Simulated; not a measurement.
## LaAlS3 (model structure): what the settings do to the optical spectrum

Aim: to see which settings the spectrum of LaAlS3 (model structure) depends on, and what each costs. The cell was made here by substitution or stacking, whether or not such a phase is known. It was built so: All Fe replaced by Al and O replaced by S in the Pm-3m structure of LaFeO3.

Program: an electronic-structure code. Level of theory: DFT, PBE, plane-wave PAW, default files, scalar-relativistic, independent-particle optical response without local fields. Results are calculated unless marked as measured.

## (1) The structure

Symmetry: Pm-3m, No. 221, cubic system. Conventional cell: a = 4.581 Å, b = 4.581 Å, c = 4.581 Å, α = 90.00°, β = 90.00°, γ = 90.00°. Nearest to La lie 12 S at 3.24 Å. Nearest to S lie 2 Al at 2.29 Å and 4 La at 3.24 Å. Al has 6 S at 2.29 Å nearest. All Fe replaced by Al and O replaced by S in the Pm-3m structure of LaFeO3. Farther neighbours and most contacts between anions are not listed.

## (2) Relaxation

Spectra hang on bond lengths, so the cell is first brought to its minimum.

This step: DFT, PBE, plane-wave PAW, default files, scalar-relativistic, relaxation.

File input.yaml:

```yaml
crystal:
  lattice:
    - [4.58107263, 0.0, 0.0]
    - [0.0, 4.58107263, 0.0]
    - [0.0, 0.0, 4.58107263]
  atoms:
    - { symbol: La, position: [0.0, 0.0, 0.0] }
    - { symbol: S, position: [0.5, 0.0, 0.5] }
    - { symbol: S, position: [0.0, 0.5, 0.5] }
    - { symbol: S, position: [0.5, 0.5, 0.0] }
    - { symbol: Al, position: [0.5, 0.5, 0.5] }
kpoints:
  mp_grid: { grid: [5, 5, 5] }
scf:
  occupations: { method: fermi_dirac, width: 0.05 }
hamiltonian:
  xc: pbe
  pseudopotentials: { kind: paw }
output:
  forces: true
  stress: true
relax:
  f_tol: 0.02
  max_steps: 50
  cell: {}
```

The run is started by

```bash
dft run input.yaml --threads 2 --pin off --max-ram 5120MiB --backend cpu --events-out ev --progress --plain --runs-dir out
```

Numbers of over 12 decimals in the logs are rounded to 6 here.

Output:

```text
Engine: dft, x86_64-unknown-linux-gnu
Pseudopotentials: kind: paw
Pseudopotential: La, paw, valence charge 11, recommended cutoff 420 eV (normal), La.paw
Pseudopotential: S, paw, valence charge 6, recommended cutoff 420 eV (normal), S.paw
Pseudopotential: Al, paw, valence charge 3, recommended cutoff 420 eV (normal), Al.paw
Functional definition: PBE
  parameter kappa = 0.804
[...]
F+E_penalty+E_count = -9500.79265398 eV   max|allowed force component| = 1.196e-30 eV/Å   (the final SCF, on the basis selected at the relaxed cell)
  cell:  # Å, volume = 102.3583 Å³
    - [4.677793, 0, 0]
    - [0, 4.677793, 0.0]
    - [0, 0.0, 4.677793]
  atoms:
    - { symbol: La, position: [0, 0, 0] }
    - { symbol: S, position: [0.5, 0, 0.5] }
    - { symbol: S, position: [0, 0.5, 0.5] }
    - { symbol: S, position: [0.5, 0.5, 0] }
    - { symbol: Al, position: [0.5, 0.5, 0.5] }
[key lines of the parts left out:]
SCF converged after 6 iterations
Free energy (F): -9500.792654 eV
Fermi energy:    8.867663 eV
P = ⅓ Tr σ = 0.0115 GPa (0.115 kbar)
```

The job ended after 1.3 s (2 threads of AMD EPYC 9R45, shared host; peak memory 0.43 GiB; 2.4 s of CPU time).

Step by step:

```tsv
step	energy less that of the first step (eV)	largest force component (eV/Å)	pressure (GPa)	volume (Å³)
1	0.0000	0.0000	6.06	96.14
2	-0.1096	0.0000	0.62	101.63
3	-0.1110	0.0000	0.06	102.29
4	-0.1110	0.0000	0.00	102.36
5*	-0.1116	0.0000	0.01	102.36
```

Relaxation steps marked * repeat the geometry before them on a plane-wave basis chosen anew for their cell, so energy and pressure can jump there.

Forces are held to the 48 operations that the run works with; a distortion that breaks them can't arise in this run.

```tsv
conventional cell, symmetrised	before	after	change
a (Å)	4.581	4.678	+2.1 %
b (Å)	4.581	4.678	+2.1 %
c (Å)	4.581	4.678	+2.1 %
volume (Å³/atom)	19.23	20.47	+6.5 %
```

The relaxation ends with a pressure of 0.01 GPa.

## (3) Spectrum

With the density converged, the vertical transitions are summed over the zone.

This step: DFT, PBE, plane-wave PAW, default files, scalar-relativistic, independent-particle optical response without local fields.

File input.yaml:

```yaml
crystal:
  lattice:
    - [4.6777925597, 0.0, 0.0]
    - [0.0, 4.6777925597, 0.0]
    - [0.0, 0.0, 4.6777925597]
  atoms:
    - { symbol: La, position: [0.0, 0.0, 0.0] }
    - { symbol: S, position: [0.5, 0.0, 0.5] }
    - { symbol: S, position: [0.0, 0.5, 0.5] }
    - { symbol: S, position: [0.5, 0.5, 0.0] }
    - { symbol: Al, position: [0.5, 0.5, 0.5] }
kpoints:
  mp_grid: { grid: [6, 6, 6] }
scf:
  occupations: { method: fermi_dirac, width: 0.1 }
hamiltonian:
  xc: pbe
  pseudopotentials: { kind: paw }
output:
  optics:
    e_range: [0, 25]
    de: 0.05
    sigma: 0.1
    drude_damping: 0.1
    nscf_kmesh: { grid: [8, 8, 8] }
    bands: auto
```

Output:

```text
[...]
Crystal: 5 atoms, lattice volume = 102.358 Å³
Basis set: ecut = 420 eV, 2007 PW (Γ)
Bands: 21, of which v1, the nominal top of the filled ones, is band 16 counted from 1 (15 counted from 0)
[...]
k-points: 20 of 216
[...]
SCF 1 converged in 9 iterations: F = -9500.796837 eV  dr2 = 1.06e-12
[...]
SCF converged after 9 iterations
Free energy (F): -9500.796837 eV
[...]
Fermi energy:    9.148760 eV
[...]
(head of the table of spectra)
# intraband_term = drude
# n_periodic_directions = 3
# eps1_interband_at_0(xx yy zz xy xz yz) = 12.190551 12.190551 12.190551 0.000000 -0.000000 0.000000
# eps1_interband_at_0_completed(xx yy zz) = 12.199206 12.199206 12.199206
# k_sum = mesh_cells
# eps2_relative_error = 0.0004
# drude_weight_relative_error = 0.0013
# eps1_interband_at_0_relative_error = 0.0037
# f_sum_interband_n_eff(xx yy zz) = 28.754806 28.754806 28.754806
# f_sum_interband_n_eff_momentum_only(xx yy zz) = 33.687189 33.687189 33.687189
# fermi_ev = 9.103128
# fermi_mp_grid = 8 8 8
# fermi_mp_shift = 0 0 0
# occupation_method = fermi_dirac
# smearing_width_ev = 1e-1
# drude_damping_ev = 1e-1
# drude_plasma_energy_squared_ev2(xx yy zz xy xz yz) = 0.733102 0.733102 0.733102 -0.000000 0.000000 -0.000000
# drude_plasma_energy_ev(xx yy zz) = 0.856213 0.856213 0.856213
# f_sum_intraband_n_eff(xx yy zz) = 0.054422 0.054422 0.054422
# f_sum_n_eff(xx yy zz) = 28.809228 28.809228 28.809228 of n_electrons = 32.000000
```

Run time: 39 s. Hardware: 2 threads; peak memory 1.6 GiB; 77 s of CPU time.

This step gave:

- main peak of the optical conductivity above 1 eV, first axis: 6.968 eV
- Drude plasma energy, first axis: 0.8562 eV
- bands summed: 89
- spectra valid up to: 31.72 eV
- program's estimate of the k-sum error in Im epsilon: 0.04 %
- electrons in the f-sum: 28.81

The Im ε, any direction has structure finer than the step of the table below, so its rows give means over 0.5 eV, whole bins alone (the curve runs from 0.3 to 25 eV). Peaks (eV: height): 2.15: 6.03, 3.50: 12.1, 6.00: 10.1, 19.65: 2.89.

Im ε, any direction against photon energy; means over each step:

```tsv
photon energy (eV)	Im ε, any direction
1.0	0.626
1.5	0.800
2.0	4.63
2.5	4.50
3.0	7.49
3.5	10.6
4.0	8.95
4.5	8.47
5.0	8.46
5.5	8.68
6.0	9.79
6.5	8.62
7.0	8.50
7.5	7.47
8.0	6.27
8.5	4.78
9.0	5.22
9.5	4.23
10.0	2.98
10.5	2.35
11.0	2.01
11.5	1.71
12.0	1.37
12.5	1.31
13.0	1.19
13.5	1.01
14.0	0.834
14.5	0.739
15.0	0.722
15.5	0.535
16.0	0.483
16.5	0.356
17.0	0.306
17.5	0.303
18.0	0.512
18.5	0.776
19.0	1.14
19.5	2.30
20.0	2.12
20.5	1.57
21.0	1.70
21.5	1.41
22.0	0.262
22.5	0.273
23.0	0.239
23.5	0.247
24.0	0.297
24.5	0.196
```

## (4) A changed input

In this try the input is made faulty on purpose, to show what that does.

input.yaml: that of step 3 with these lines changed.

```diff
@@ -15,2 +15,3 @@
   occupations: { method: fermi_dirac, width: 0.1 }
+  max_iter: 60
 hamiltonian:
@@ -26 +27,2 @@
     bands: auto
+    scheme: cold
```

Output:

```text
Error: YAML parse error: error: line 28 column 13: output.optics.scheme: cold is refused: its kernel is skewed, so a line and its antiresonant partner do not cancel as a pair of levels closes, which can overweight such pairs tenfold and more. Type one of fermi_dirac, gaussian, methfessel_paxton (the default is gaussian). cold is still served as scf.occupations.method
  --> <input>:28:13
   |
26 |     nscf_kmesh: { grid: [8, 8, 8] }
27 |     bands: auto
28 |     scheme: cold
```

It took 0.02 s on 2 threads; peak memory 0.031 GiB.

The run ended with an error.

The fault put into the input: cold smearing asked as the line shape (output.optics.scheme = "cold").

The cure is to go back to the base run's input.

## (5) Spin-orbit coupling

Spin-orbit coupling splits p, d and f bands, most on heavy atoms, and doubles the states to solve for.

This step: DFT, PBE, plane-wave PAW, default files, with spin-orbit coupling, independent-particle optical response without local fields.

input.yaml, the sections that differ from step 4:

```yaml
scf:
  occupations: { method: fermi_dirac, width: 0.1 }
hamiltonian:
  xc: pbe
  pseudopotentials: { kind: paw_fr }
magnetization:
  noncollinear: true
  spin_orbit: true
output:
  optics:
    e_range: [0, 15]
    de: 0.05
    sigma: 0.1
    drude_damping: 0.1
    nscf_kmesh: { grid: [8, 8, 8] }
    bands: { spectra_wanted_up_to: 15 }
# crystal, kpoints: as in step 4
```

Output:

```text
[...]
Crystal: 5 atoms, lattice volume = 102.358 Å³
Basis set: ecut = 420 eV, 2007 PW (Γ)
Bands: 42, of which v1, the nominal top of the filled ones, is band 32 counted from 1 (31 counted from 0)
[...]
k-points: 20 of 216
[...]
SCF 1 converged in 11 iterations: F = -9506.128029 eV  dr2 = 1.48e-12
[...]
SCF converged after 11 iterations
Magnetization: |M| = 0.0000 μB,  M = (+0.0000, +0.0000, +0.0000) μB
[...]
Free energy (F): -9506.128029 eV
[...]
Fermi energy:    9.151342 eV
[...]
(head of the table of spectra)
# intraband_term = drude
# n_periodic_directions = 3
[...]
# eps1_interband_at_0_completed(xx yy zz) = 12.301562 12.301562 12.301562
# k_sum = mesh_cells
# eps2_relative_error = 0.0006
# drude_weight_relative_error = 0.0013
# eps1_interband_at_0_relative_error = 0.0041
# f_sum_interband_n_eff(xx yy zz) = 27.974685 27.974685 27.974685
# f_sum_interband_n_eff_momentum_only(xx yy zz) = 32.626705 32.626705 32.626705
# fermi_ev = 9.105398
# fermi_mp_grid = 8 8 8
# fermi_mp_shift = 0 0 0
# occupation_method = fermi_dirac
# smearing_width_ev = 1e-1
# drude_damping_ev = 1e-1
[...]
# drude_plasma_energy_ev(xx yy zz) = 0.857822 0.857822 0.857822
# f_sum_intraband_n_eff(xx yy zz) = 0.054626 0.054626 0.054626
# f_sum_n_eff(xx yy zz) = 28.029311 28.029311 28.029311 of n_electrons = 32.000000
```

The job ended after 5.3 min (2 threads; peak memory 2.8 GiB; 8.4 min of CPU time).

This step gave:

```
main peak of the optical conductivity above 1 eV, first axis : 6.980 eV
Drude plasma energy, first axis                              : 0.8578 eV
bands summed                                                 : 116
spectra valid up to                                          : 19.47 eV
program's estimate of the k-sum error in Im epsilon          : 0.06 %
electrons in the f-sum                                       : 28.03
```

The runs together. Im ε against photon energy; read off at these points:

```tsv
photon energy (eV)	base run	spin-orbit coupling
1.0	0.644	0.639
2.0	5.19	4.58
3.0	8.72	8.37
3.5	12.1	11.8
4.0	8.95	8.91
4.4	8.95	8.93
5.0	9.09	8.99
6.0	10.1	10.1
7.0	9.10	9.10
8.0	6.28	6.30
9.0	5.39	5.40
10.0	2.97	2.99
11.0	2.01	1.99
12.0	1.34	1.34
13.0	1.18	1.18
14.0	0.832	0.821
15.0	0.747	0.750
16.0	0.484	-
17.0	0.304	-
18.0	0.417	-
19.0	1.16	-
20.0	2.02	-
21.0	1.55	-
22.0	0.218	-
23.0	0.234	-
24.0	0.318	-
25.0	0.221	-
```

The conductivity's main peak above 1 eV hardly moves (6.968 to 6.980 eV) and the Drude plasma energy along the first axis hardly moves (0.8562 to 0.8578 eV), at 8.2 times the base run's time.

## (6) Norm-conserving files

Norm-conserving potentials need a higher cutoff and treat the core region otherwise than PAW, so they check the potentials.

This step: DFT, PBE, plane waves, norm-conserving files, scalar-relativistic, independent-particle optical response without local fields.

input.yaml, the sections that differ from step 5:

```yaml
hamiltonian:
  xc: pbe
  pseudopotentials: { kind: nc }
output:
  optics:
    e_range: [0, 25]
    de: 0.05
    sigma: 0.1
    drude_damping: 0.1
    nscf_kmesh: { grid: [8, 8, 8] }
    bands: auto
# crystal, kpoints, scf: as in step 5
# magnetization: removed
```

Output:

```text
[...]
Crystal: 5 atoms, lattice volume = 102.358 Å³
Basis set: ecut = 1496.626244 eV, 13397 PW (Γ)
Bands: 21, of which v1, the nominal top of the filled ones, is band 16 counted from 1 (15 counted from 0)
[...]
k-points: 20 of 216
[...]
SCF 1 converged in 10 iterations: F = -2027.350078 eV  dr2 = 4.19e-10
[...]
SCF converged after 10 iterations
Free energy (F): -2027.350078 eV
[...]
Fermi energy:    9.225064 eV
[...]
(head of the table of spectra)
# intraband_term = drude
# n_periodic_directions = 3
[...]
# eps1_interband_at_0_completed(xx yy zz) = 12.117957 12.117957 12.117957
# k_sum = mesh_cells
# eps2_relative_error = 0.0005
# drude_weight_relative_error = 0.0013
# eps1_interband_at_0_relative_error = 0.0037
# f_sum_interband_n_eff(xx yy zz) = 29.063976 29.063976 29.063976
# f_sum_interband_n_eff_momentum_only(xx yy zz) = 33.359315 33.359315 33.359315
# fermi_ev = 9.180258
# fermi_mp_grid = 8 8 8
# fermi_mp_shift = 0 0 0
# occupation_method = fermi_dirac
# smearing_width_ev = 1e-1
# drude_damping_ev = 1e-1
[...]
# drude_plasma_energy_ev(xx yy zz) = 0.849647 0.849647 0.849647
# f_sum_intraband_n_eff(xx yy zz) = 0.053590 0.053590 0.053590
# f_sum_n_eff(xx yy zz) = 29.117566 29.117566 29.117566 of n_electrons = 32.000000
```

It took 84 s on 2 threads; peak memory 2.5 GiB; 2.8 min of CPU time.

Numbers from this step:

```
Drude plasma energy, first axis                     : 0.8496 eV
bands summed                                        : 89
spectra valid up to                                 : 31.70 eV
program's estimate of the k-sum error in Im epsilon : 0.05 %
electrons in the f-sum                              : 29.12
```

The Im ε has structure finer than the step of the table below, so its rows give means over 0.5 eV, whole bins alone (the curve runs from 0.3 to 25 eV). Peaks (eV: height): base run 2.15: 6.03, 3.50: 12.1, 6.00: 10.1, 19.65: 2.89; norm-conserving files 2.15: 6.06, 3.00: 8.60, 3.50: 11.9, 6.00: 10.0, 19.65: 3.00.

The runs together. Im ε against photon energy; means over each step:

```tsv
photon energy (eV)	base run	norm-conserving files
1.0	0.626	0.624
1.5	0.800	0.812
2.0	4.63	4.73
2.5	4.50	4.43
3.0	7.49	7.38
3.5	10.6	10.4
4.0	8.95	8.87
4.5	8.47	8.37
5.0	8.46	8.38
5.5	8.68	8.60
6.0	9.79	9.73
6.5	8.62	8.59
7.0	8.50	8.43
7.5	7.47	7.46
8.0	6.27	6.30
8.5	4.78	4.80
9.0	5.22	5.24
9.5	4.23	4.28
10.0	2.98	3.02
10.5	2.35	2.37
11.0	2.01	2.03
11.5	1.71	1.73
12.0	1.37	1.40
12.5	1.31	1.33
13.0	1.19	1.23
13.5	1.01	1.04
14.0	0.834	0.861
14.5	0.739	0.761
15.0	0.722	0.748
15.5	0.535	0.557
16.0	0.483	0.502
16.5	0.356	0.369
17.0	0.306	0.316
17.5	0.303	0.314
18.0	0.512	0.556
18.5	0.776	0.772
19.0	1.14	1.21
19.5	2.30	2.42
20.0	2.12	2.18
20.5	1.57	1.63
21.0	1.70	1.80
21.5	1.41	1.42
22.0	0.262	0.259
22.5	0.273	0.275
23.0	0.239	0.241
23.5	0.247	0.252
24.0	0.297	0.299
24.5	0.196	0.199
```

The conductivity's main peak above 1 eV hardly moves (6.968 to 6.980 eV) and the Drude plasma energy along the first axis goes from 0.856 to 0.850 eV, at 2.1 times the base run's time.

## (7) Sum at the mesh points, shifted, 7×7×7

How good is the plain sum over mesh points?

This step: DFT, PBE, plane-wave PAW, default files, scalar-relativistic, independent-particle optical response without local fields.

input.yaml: that of step 6 with these lines changed.

```diff
@@ -17,3 +17,3 @@
   xc: pbe
-  pseudopotentials: { kind: nc }
+  pseudopotentials: { kind: paw }
 output:
@@ -24,3 +24,4 @@
     drude_damping: 0.1
-    nscf_kmesh: { grid: [8, 8, 8] }
+    nscf_kmesh: { grid: [7, 7, 7], shift: [0.5, 0.5, 0.5] }
+    kdotp_interpolation: "off"
     bands: auto
```

Output:

```text
[...]
Crystal: 5 atoms, lattice volume = 102.358 Å³
Basis set: ecut = 420 eV, 2007 PW (Γ)
Bands: 21, of which v1, the nominal top of the filled ones, is band 16 counted from 1 (15 counted from 0)
[...]
k-points: 20 of 216
[...]
SCF 1 converged in 9 iterations: F = -9500.796837 eV  dr2 = 1.06e-12
[...]
SCF converged after 9 iterations
Free energy (F): -9500.796837 eV
[...]
Fermi energy:    9.148760 eV
[...]
(head of the table of spectra)
# intraband_term = drude
# n_periodic_directions = 3
[...]
# eps1_interband_at_0_completed(xx yy zz) = 10.856987 10.856987 10.856987
# k_sum = mesh_points (output.optics.kdotp_interpolation: off)
# f_sum_interband_n_eff(xx yy zz) = 28.748578 28.748578 28.748578
# f_sum_interband_n_eff_momentum_only(xx yy zz) = 33.680216 33.680216 33.680216
# fermi_ev = 9.097367
# fermi_mp_grid = 7 7 7
# fermi_mp_shift = 1 1 1
# occupation_method = fermi_dirac
# smearing_width_ev = 1e-1
# intraband_participation_number = 11.043260 of 343 mesh points
# intraband_mesh_spread = 8.788231
# drude_damping_ev = 1e-1
[...]
# drude_plasma_energy_ev(xx yy zz) = 0.943694 0.943694 0.943694
# intraband_mesh_error_estimate(xx yy zz lowest highest) = -0.230490 -0.230490 -0.230490 -0.230490 -0.230490
# f_sum_intraband_n_eff(xx yy zz) = 0.066110 0.066110 0.066110
# f_sum_n_eff(xx yy zz) = 28.814706 28.814706 28.814706 of n_electrons = 32.000000
```

Elapsed: 5.2 s, on 2 threads; peak memory 0.53 GiB; 9.8 s of CPU time.

This step gave:

| Property | Result |
| --- | --- |
| Drude plasma energy, first axis | 0.9437 eV |
| spectra valid up to | 31.87 eV |
| electrons in the f-sum | 28.81 |

The sum runs over mesh points 0.19 Å⁻¹ apart with no interpolation, so peaks are partly noise of the mesh, and the Drude plasma energy, a sum over the Fermi surface, isn't converged.

The Im ε has structure finer than the step of the table below, so its rows give means over 0.5 eV, whole bins alone (the curve runs from 0.3 to 25 eV). Peaks (eV: height): base run 2.15: 6.03, 3.50: 12.1, 6.00: 10.1, 19.65: 2.89; sum at the mesh points, shifted, 7×7×7 3.35: 11.7, 3.70: 12.7, 4.05: 12.7, 5.45: 11.0, 6.10: 14.2, 6.95: 9.96, 7.70: 9.73.

The runs together. The Im ε by photon energy; means over each step:

```tsv
photon energy (eV)	base run	sum at the mesh points, shifted, 7×7×7
1.0	0.626	0.917
1.5	0.800	0.470
2.0	4.63	5.27
2.5	4.50	4.43
3.0	7.49	6.92
3.5	10.6	10.8
4.0	8.95	9.79
4.5	8.47	7.64
5.0	8.46	8.33
5.5	8.68	8.37
6.0	9.79	10.9
6.5	8.62	8.12
7.0	8.50	8.38
7.5	7.47	7.59
8.0	6.27	5.96
8.5	4.78	4.91
9.0	5.22	5.39
9.5	4.23	4.09
10.0	2.98	3.18
10.5	2.35	2.06
11.0	2.01	1.93
11.5	1.71	1.92
12.0	1.37	1.43
12.5	1.31	1.12
13.0	1.19	1.27
13.5	1.01	1.00
14.0	0.834	0.840
14.5	0.739	0.746
15.0	0.722	0.722
15.5	0.535	0.489
16.0	0.483	0.511
16.5	0.356	0.393
17.0	0.306	0.276
17.5	0.303	0.311
18.0	0.512	0.499
18.5	0.776	0.747
19.0	1.14	1.28
19.5	2.30	2.01
20.0	2.12	2.52
20.5	1.57	1.20
21.0	1.70	1.94
21.5	1.41	1.28
22.0	0.262	0.284
22.5	0.273	0.281
23.0	0.239	0.216
23.5	0.247	0.291
24.0	0.297	0.260
24.5	0.196	0.227
```

The Drude plasma energy along the first axis goes from 0.856 to 0.944 eV, in 13 % of the base run's time.

## (8) Runs side by side

Missteps, static runs and runs along another axis are left out of this table.

Times are for 2 threads of AMD EPYC 9R45, shared host. The series side by side:

```tsv
no.	run	Drude plasma energy, first axis (eV)	time	memory (GiB)
1	spectrum	0.8562	39 s	1.6
2	spin-orbit coupling	0.8578	5.3 min	2.8
3	norm-conserving files	0.8496	84 s	2.5
4	sum at the mesh points, shifted, 7×7×7 (k not converged)	0.9437	5.2 s	0.53
```

## (9) Results

- main peak of the optical conductivity above 1 eV, first axis: 6.97 eV
- Drude plasma energy, first axis: 0.856 eV

The Drude plasma energy along the first axis, missteps apart, moves most in “sum at the mesh points, shifted, 7×7×7” (+10 %). It changes by under 1 % in “norm-conserving files” and “spin-orbit coupling”. Along x the bare Drude plasma energy is 0.9 eV; Re ε first rises through zero at 0.26 eV, far lower, because interband transitions screen the carriers. Im ε is 4.8 there, so the loss peak at that energy is weak. Across the runs of step 8 the Drude plasma energy, first axis runs from 0.850 eV (norm-conserving files) to 0.944 eV (sum at the mesh points, shifted, 7×7×7 (k not converged)), while the wall time spans a factor of 62. In the base run ε includes the program's bounded estimate of what the bands above those summed add. The carriers' damping of 0.1 eV is typed, not computed; at 0.8 eV the carriers give 24 % of Im ε along the first axis; the rest comes from the sum over bands, which at low energy also holds close bands and the noise of the mesh. Spin-orbit coupling is left out of the base run although heavy atoms are present. Bands touch or overlap by little at this level, so the carriers are few and their weight hangs on smearing, mesh and functional. The Fermi-Dirac width of 0.1 eV acts as an electron temperature of 1200 K in the carriers' term.

[Logs are printed without paths, hosts, clocks, repeated set-up lines and the standing remarks that a program may print on its own settings, such as how far it seeks lower states.]

[Hosts, paths, dates, database ids (printed as entryN), source tags and the programs' standing remarks are cut or masked in the printed files.]
